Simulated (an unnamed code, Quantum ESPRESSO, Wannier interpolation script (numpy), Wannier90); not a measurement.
# IrOs: intrinsic spin Hall effect, part 3 of 3

How well does IrOs turn a charge current into a spin current?

Quantum ESPRESSO and Wannier90; PBE, plane waves, spinors with spin–orbit coupling; Wannier interpolation.

So far. Step 8 (Sums over the zone): The model follows the run's bands within 1.5 eV of the Fermi energy to 17 meV r.m.s. and 192 meV at worst, inside the 50 and 400 meV that were set as limits. Step 8 (Sums over the zone): On the meshes from coarse to fine the spin Hall component z:xy at 300 K reads 1440, 1373 and 1277 (hbar/e) S/cm. The last step changes it by about 8 %, in the same direction as the step before and not much less, so it is still drifting.

**9. Spin Hall conductivity by postw90**

Level of this step: PBE plane-wave DFT on spinors with spin-orbit coupling, PseudoDojo norm-conserving fully relativistic potentials; Wannier interpolation, rigid bands, intrinsic parts (Wannier90).

postw90 gives one component by its own formula, as a check of size and sign.

w.win reads:

```
(the same file with)
berry = true
berry_task = shc
shc_method = qiao
berry_kmesh = 18 18 9
shc_alpha = 2
shc_beta = 3
shc_gamma = 1
kubo_adpt_smr = false
kubo_smr_fixed_en_width = 0.1
fermi_energy_min = 25.0768
fermi_energy_max = 27.0768
fermi_energy_step = 0.1
```

Command:

```bash
> OMP_NUM_THREADS=1 mpirun -n 2 postw90.x w > shc.out
```

The program printed:

```text
[excerpt: banners, tables of k-points and intermediate centres left out]
                                    SYSTEM
                                    ------
                              Lattice Vectors (Ang)
                    a_1     2.743621   0.000000   0.000000
                    a_2    -1.371811   2.376046   0.000000
                    a_3     0.000000   0.000000   4.360883
                   Unit Cell Volume:      28.42847  (Ang^3)
                        Reciprocal-Space Vectors (Ang^-1)
                    b_1     2.290106   1.322194  -0.000000
                    b_2     0.000000   2.644387   0.000000
                    b_3     0.000000  -0.000000   1.440806
 *----------------------------------------------------------------------------*
 |   Site       Fractional Coordinate          Cartesian Coordinate (Ang)     |
 +----------------------------------------------------------------------------+
 | os   1   0.33333   0.66667   0.00000   |   -0.00000   1.58403   0.00000    |
 | ir   1   0.66667   0.33333   0.50000   |    1.37181   0.79202   2.18044    |
 *----------------------------------------------------------------------------*
 *-------------------------------- POSTW90 -----------------------------------*
 |  Number of Wannier Functions               :                36             |
 |  Number of electrons per state             :                 1             |
 |  Scissor shift applied to conduction bands :             0.000             |
 |  Number of valence bands                   :       not defined             |
 |  Fermi energy     :      21 steps from   25.077 to   27.077 eV             |
 |  Output verbosity (1=low, 5=high)          :                 1             |
 |  Timing Level (1=low, 5=high)              :                 1             |
[... cut ...]
 +----------------------------------------------------------------------------+
 | Completeness relation is fully satisfied [Eq. (B1), PRB 56, 12847 (1997)]  |
 +----------------------------------------------------------------------------+
 |                  b_k Vectors (Ang^-1) and Weights (Ang^2)                  |
 |                  ----------------------------------------                  |
 |            No.         b_k(x)      b_k(y)      b_k(z)        w_b           |
 |            ---        --------------------------------     --------        |
 +----------------------------------------------------------------------------+
 |                           b_k Directions (Ang^-1)                          |
 |                           -----------------------                          |
 |            No.           x           y           z                         |
 |            ---        --------------------------------                     |
 +----------------------------------------------------------------------------+
 Reading restart information from file w.chk :
 written on   at 21:42:50 ... done
 Reading overlaps from w.mmn in get_AA_R
 Reading spin matrices from w.spn in get_SS_R : Created
 Reading spin matrices from w.spn in get_SHC_R : Created
 Reading overlaps from w.mmn in get_SHC_R
 Properties calculated in module  b e r r y
   * Spin Hall Conductivity
     Qiao's SHC (Phys.Rev.B 98.214402)
     Fermi energy scan
 Calculation started
   k-points       wall      diff
 Interpolation grid: 18 18 9
 Using fixed smearing
       fixed smearing width    0.100 eV
 Output data files related to Spin Hall conductivity:
   * w-shc-fermiscan.dat
 All done: postw90 exiting
```

T = 0 K, mesh [18, 18, 9]. The spin Hall conductivity, x:yz by shift of the Fermi energy, zero at the Fermi energy typed for the model:

```csv
shift of the Fermi energy (eV),"spin Hall conductivity, x:yz ((hbar/e) S/cm)"
-1.000,-183
-0.900,-831
-0.800,-170
-0.700,-183
-0.600,156
-0.500,-353
-0.400,-432
-0.300,-50
-0.200,14.3
-0.100,138
0.000,-71.8
0.100,-263
0.200,536
0.300,-59.5
0.400,-641
0.500,254
0.600,-477
0.700,-356
0.800,-114
0.900,137
1.000,260
```

The scan is centred on the Fermi energy typed for the model. At zero temperature and on this coarse mesh it is a rough check: at zero shift it gives -71.8, and the dense sum at 300 K gave 122 for this component, at a Fermi energy moved by -35 meV. The two also damp close pairs of states differently (0.1 and 0.02 eV), which matters where spin–orbit splittings are that small.

**10. Summary of results**

| Property | Result |
| --- | --- |
| spin Hall conductivity z:xy (spin:current,field) at 300 K | 1277 (hbar/e) S/cm |
| Wannier functions | 36, miss along the path 17 meV r.m.s. near the Fermi energy |

The spin Hall conductivity z:xy is 1277 (hbar/e) S/cm (in doubt, see below). Within ±1.0 eV this spin Hall component is largest in size, about 2114, with the Fermi energy shifted by 0.95 eV; away from zero shift the mesh wasn't checked. In doubt: the spin Hall value (not converged in the mesh). The curvature on the map reaches about 18 Å². The search found 8 touching points with a Chern number within 0.2 eV of the Fermi energy; their charges sum to +0. Only the intrinsic part is computed; wherever there are carriers, scattering adds side-jump and skew parts of either sign. The cell comes from a database of computed structures and need not be a phase that has been made.

[Logs and program files are shortened in this print: banners, set-up blocks, solver, clock and traceback lines can be left out without a mark of their own.]

[Logs are printed without paths, hosts, clocks, repeated set-up lines and the standing remarks that a program may print on its own settings, such as how far it seeks lower states.]

[Hosts, paths, dates, database ids (printed as entryN), source tags and the programs' standing remarks are cut or masked in the printed files.]

[Where a cell is said to come from a database of computed structures, the database is the Materials Project.]

[Lattice constants of own cells that a recipe calls measured were typed without a cited source.]

[This study's Quantum ESPRESSO runs used version 7.5.]
